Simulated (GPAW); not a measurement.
# Bands by layer and vacuum level of monolayer T-PtSe2, part 3 of 3

Aim: the bands that angle-resolved photoemission would see on monolayer T-PtSe2, and the vacuum level. Spin–orbit coupling is left out of the bands unless a step names it.

From the literature, measured:
- Band energy, valence band maximum of the first layer, energy below the Fermi level: 1.47 eV (scanning tunnelling spectroscopy; MBE-grown first layer on HOPG; 77 K; Relative to the Fermi level, which depends on substrate and doping; not an intrinsic band energy). “Precise Layer-Dependent Electronic Structure of MBE-Grown PtSe2”, 2021, arxiv:2105.03334.
- Work function, average local work function of 1H domains: 4.82 eV (STM I(z) spectroscopy; 1H domains in patterned 1H/1T monolayer on Pt(111); Local work function from STM I(z) spectra, averaged over small 1H domains in a patterned, Se-deficient 1H/1T film on Pt(111); free-standing 1H unstable.). “Intrinsically patterned two-dimensional materials for selective adsorption of molecules and nanoclusters”, 2020, arxiv:2004.02433.
- Band energy, conduction band minimum above the Fermi level, 1 ML: 0.24 eV (scanning tunnelling spectroscopy; MBE-grown monolayer islands on bilayer graphene; relative to Fermi level, set by substrate work function and charge transfer from graphene; average over islands). “Atomic-layer controlled THz Spintronic emission from Epitaxially grown Two dimensional PtSe2/ferromagnet heterostructures”, 2023, arxiv:2305.06895.

GPAW 26.7.0; DFT, PBE, PAW datasets of GPAW, plane waves, scalar-relativistic (the session's first sound run).

So far, gap on the k-mesh (eV): step 3 (relaxation) 1.61; step 4 (layer-resolved bands, DOS and potential) 1.35.

### Step 5. With LDA

This step: DFT, LDA, PAW datasets of GPAW, plane waves, scalar-relativistic (GPAW 26.7.0).

The run is repeated with LDA on the same cell, to see how much the levels hang on the functional.

run.py reads:

```python
import json
import numpy as np
from ase import Atoms
from ase.parallel import paropen
from gpaw import GPAW, PW, FermiDirac, Mixer, MixerDif, setup_paths

atoms = Atoms(['Se', 'Pt', 'Se'],
              cell=[[3.724, 0.0, 0.0], [-1.862, 3.225079, 0.0], [0.0, 0.0, 17.531]],
              scaled_positions=[[0.333333, 0.666666, 0.575457], [0.0, -0.0, 0.5], [0.666667, 0.333334, 0.424543]],
              pbc=(True, True, True))
params = dict(mode=PW(420),
              xc='LDA',
              kpts={'size': (12, 12, 1), 'gamma': True},
              occupations=FermiDirac(0.02),
              nbands=-8,
              maxiter=200,
              txt='gs.txt',
              mixer=Mixer(0.05, 8, 80))
atoms.calc = calc = GPAW(**params)
atoms.get_potential_energy()
ef = calc.get_fermi_level()
nk, ns = len(calc.get_ibz_k_points()), calc.get_number_of_spins()
out = dict(free=atoms.get_potential_energy(force_consistent=True), ef=ef, nel=calc.get_number_of_electrons(), cell=atoms.cell[:], frac=atoms.get_scaled_positions(wrap=False),
           eig=[[calc.get_eigenvalues(k, s) for k in range(nk)] for s in range(ns)], forces=atoms.get_forces(apply_constraint=False))
out['v'] = calc.get_electrostatic_potential().mean(axis=(0, 1))
kpts = [[0.333333, 0.333333, 0.0], [0.316667, 0.316667, 0.0], [0.3, 0.3, 0.0], [0.283333, 0.283333, 0.0], ..., [0.35, 0.3, 0.0]]  # list cut here
bands = calc.fixed_density(kpts=kpts, symmetry='off', txt='bands.txt', convergence={'bands': -2})
out['band_e'] = [[bands.get_eigenvalues(k, s) for k in range(len(kpts))] for s in range(ns)]
bands.write('bands.gpw', mode='all')
with paropen('out.json', 'w') as f:
    json.dump(out, f, default=lambda a: a.tolist())
```

Run with:

```
OMP_NUM_THREADS=1 mpirun -n 4 gpaw python run.py > run.log
```

Elapsed: 59 s, on 4 MPI ranks of Arm Neoverse V1, shared host; 3.9 min of CPU time.

This step gave:

- free energy: -17.10 eV
- Fermi energy: -1.531 eV
- gap on the k-mesh: 1.287 eV
- ionisation potential, upper face: 5.916 eV
- upper vacuum level less the lowest empty level (Kohn–Sham affinity): 4.650 eV
- ionisation potential, lower face: 5.916 eV
- gap on the path: 1.266 eV

A(k,E), total over k along the path and E. Zero: valence-band maximum.

Ten even steps from '0' (0.05 eV⁻¹) to '9' (3.20 eV⁻¹), each cell a mean:
```
000000001332323311232111132000
000000000013332000002233210000
000000000000100000000000000000
000000000001211000000000000000
000000000246664322222334310000
123332123441113322223444565321
654335654200000231232100013456
111211111000000023210000000011
000000111111111111000000000000
000123468877777887410000000000
333323664445554446874200012333
554346311123442111255643566555
123552112332113321124579632221
666543332111111123445799987766
332111113566666543344322343233
776555666321111343223333347777
223555421100000113444456655422
566666776433223457777644433455
754456567899999876543111112357
122210001111111110013321123321
000000000000000000000122221000
000000000000000000000000000000
```
Columns: k along the path (Å⁻¹) from 0 to 2.66; rows upwards: E (eV) from -7.04 to 5.26.

Peaks of A(k,E) at the labelled points: for each region the eleven nearest the zero at most, each over 6 % of that point's highest, and the highest may be left out; weight and spread sum the levels within three half widths or 0.3 eV, so near peaks share levels. Peaks of the spectral function, the first 40 of 58 rows:

```
point  weight on  E (eV)  A (1/eV)  weight near the peak  rms spread of levels (eV)
    K      total   -4.86     3.636                     3                      0.177
    K      total   -3.44     3.405                     2                          0
    K      total    -2.4     2.687                     2                      0.107
    K      total   -0.96     3.294                     2                          0
    K      total     1.7     3.221                     2                          0
    K        top   -4.86     0.139                 0.109                      0.178
    K        top   -3.44     0.415                 0.254                          0
    K        top   -2.28     0.163                 0.092                      0.058
    K        top   -0.96     0.375                  0.23                          0
    K        top     1.7     0.478                 0.298                          0
    K     middle   -4.86     1.184                 0.947                      0.174
    K     middle   -3.44     1.661                 0.993                          0
    K     middle   -2.48     1.121                 0.682                      0.068
    K     middle   -0.96     1.427                 0.874                          0
    K     middle     1.7     0.769                 0.474                          0
    Γ      total   -5.06     4.794                     3                      0.011
    Γ      total   -2.82     3.281                     2                          0
    Γ      total   -1.26     1.913                     2                      0.296
    Γ      total   -0.66      2.07                     1                          0
    Γ      total   -0.02     3.396                     2                          0
    Γ      total     2.9     3.262                     2                          0
    Γ      total    4.46     1.805                     1                          0
    Γ        top   -5.06     0.276                 0.172                      0.009
    Γ        top   -1.26     0.261                 0.361                      0.287
    Γ        top   -0.68     0.399                 0.361                      0.287
    Γ        top   -0.02     0.238                 0.125                          0
    Γ        top     2.9     0.316                  0.19                          0
    Γ        top    4.44     0.459                 0.269                          0
    Γ     middle   -5.06     2.436                 1.526                      0.011
    Γ     middle   -2.82     1.996                 1.236                          0
    Γ     middle   -1.26      0.35                 0.422                      0.288
    Γ     middle   -0.68     0.494                 0.422                      0.288
    Γ     middle   -0.02     0.426                 0.232                          0
    Γ     middle     2.9     0.421                 0.256                          0
    Γ     middle    4.46      0.27                  0.15                          0
    M      total   -6.06      1.67                     1                          0
    M      total   -4.62      1.88                     1                          0
    M      total   -3.86     2.997                     2                      0.076
    M      total   -2.28     3.944                     4                      0.221
    M      total   -1.88     3.723                     5                      0.324
```

From the valence-band maximum. Planar mean, electrostatic potential against z:

```
z (Å)  planar mean, electrostatic potential (eV)
    0                                       5.92
    1                                       5.92
    2                                       5.92
    3                                       5.92
    4                                       5.91
    5                                       5.88
    6                                       5.28
    7                                      -4.70
    8                                      -6.82
    9                                      -11.7
   10                                      -14.5
   11                                       2.95
   12                                       5.76
   13                                       5.91
   14                                       5.92
   15                                       5.92
   16                                       5.92
   17                                       5.92
```

Levels are drawn here with a half width of 0.2 eV, so heights of A(k,E) don't compare between steps with other widths.

Side by side:

```
                                                                quantity  this run  base run  difference
                                   ionisation potential, upper face (eV)    5.9161    5.6771       0.239
upper vacuum level less the lowest empty level (Kohn–Sham affinity) (eV)    4.6501    4.3461       0.304
                                                    gap on the path (eV)     1.266    1.3310     -0.0650
                                                  gap on the k-mesh (eV)    1.2874    1.3505     -0.0631
```

The two runs differ clearly in the upper vacuum level less the lowest empty level (Kohn–Sham affinity): 4.65 eV against 4.35 eV.

### Step 6. Constant-energy maps

This step: DFT, PBE, PAW datasets of GPAW, plane waves, scalar-relativistic (GPAW 26.7.0).

Analysers record intensity over the zone at fixed energy, so the same weights are taken on a square grid of wave vectors.

Changes to run.py since step 5:

```diff
@@ -11,3 +11,3 @@
 params = dict(mode=PW(420),
-              xc='LDA',
+              xc='PBE',
               kpts={'size': (12, 12, 1), 'gamma': True},
@@ -25,3 +25,3 @@
 out['v'] = calc.get_electrostatic_potential().mean(axis=(0, 1))
-kpts = [[0.333333, 0.333333, 0.0], [0.316667, 0.316667, 0.0], [0.3, 0.3, 0.0], [0.283333, 0.283333, 0.0], ..., [0.35, 0.3, 0.0]]  # list cut here
+kpts = [[0.284027, -0.262064, 0.0], [0.373524, -0.306813, 0.0], [0.46302, -0.351561, 0.0], [-0.447483, -0.396309, 0.0], ..., [0.0, 0.0, 0.0]]  # list cut here
 bands = calc.fixed_density(kpts=kpts, symmetry='off', txt='bands.txt', convergence={'bands': -2})
```

Elapsed: 79 s, on 4 MPI ranks.

This step gave:

```yaml
free_energy: -14.54 eV
fermi_energy: -1.262 eV
gap_on_the_k_mesh: 1.350 eV
ionisation_potential_upper_face: 5.678 eV
upper_vacuum_level_less_the_lowest_empty_level_kohn_sham_affinity: 4.328 eV
ionisation_potential_lower_face: 5.678 eV
```

A(k, E = -0.30 eV), top over kx and ky. Zero: valence-band maximum; centre [0, 0, 0]; axes [1, 0, 0], [0, 1, 0].

Ten even steps from '0' (0.007 eV⁻¹) to '9' (0.855 eV⁻¹):
```
61000010001000016
22200000000000222
22200000000000222
61000010001000016
20000325152300002
20000513831500002
10000578987500001
00015494149451000
00051491119415000
00015494149451000
10000578987500001
20000513831500002
20000325152300002
61000010001000016
22200000000000222
22200000000000222
61000010001000016
```
Columns: kx (Å⁻¹) from -1.21 to 1.21; rows upwards: ky (Å⁻¹) from -1.21 to 1.21.

A(k, E = -0.80 eV), top over kx and ky. Zero: valence-band maximum; centre [0, 0, 0]; axes [1, 0, 0], [0, 1, 0].

Ten even steps from '0' (0.021 eV⁻¹) to '9' (0.540 eV⁻¹):
```
71526002820062517
12034760006743021
12023750005732021
71326003530062317
49006005250060094
05008281018280050
05043500000534050
24405100100150442
34106001310060143
24405100100150442
05043500000534050
05008281018280050
49006005250060094
71326003530062317
12023750005732021
12034760006743021
71526002820062517
```
Columns: kx (Å⁻¹) from -1.21 to 1.21; rows upwards: ky (Å⁻¹) from -1.21 to 1.21.

Levels are drawn here with a half width of 0.1 eV, so heights of A(k,E) don't compare between steps with other widths.

In the map at -0.30 eV the intensity peaks 0.30 Å⁻¹ from the map's centre (the map runs past the first zone), and 23 % of the points pass 30 % of that peak; the grid step of 0.15 Å⁻¹ is coarse against sharp contours.

### Step 7. What came out

```yaml
ionisation_potential: 5.68 eV
electron_affinity_kohn_sham: 4.35 eV
```

The valence top of monolayer T-PtSe2 lies 5.68 eV below the vacuum and the lowest empty level 4.35 eV. The gap on the path is indirect, from a point between K and Γ to a point between Γ and M. With LDA, the ionisation potential moves from 5.68 to 5.92 eV. No difference from the measured values is worked out, since they weren't matched one to one with these outputs. The in-plane lattice is the parent's, not this functional's own, and band edges are sensitive to such strain. Where the k-mesh misses a band edge that the path finds, ionisation potential and affinity are moved to the path's edges (steps: bands and lda). Spin–orbit coupling is left out, which matters for the heavy atoms here. The affinity uses the Kohn–Sham gap, which is too small, so the true affinity is lower and the true ionisation potential usually higher.

[Logs are printed without paths, hosts, clocks, repeated set-up lines and the standing remarks that a program may print on its own settings, such as how far it seeks lower states.]

[Hosts, paths, dates, database ids (printed as entryN), source tags and the programs' standing remarks are cut or masked in the printed files.]

[Maps of the electrostatic potential energy from the unnamed code leave out the sawtooth potential of an applied field or a dipole correction, so their vacuum need not be flat; work functions include it.]
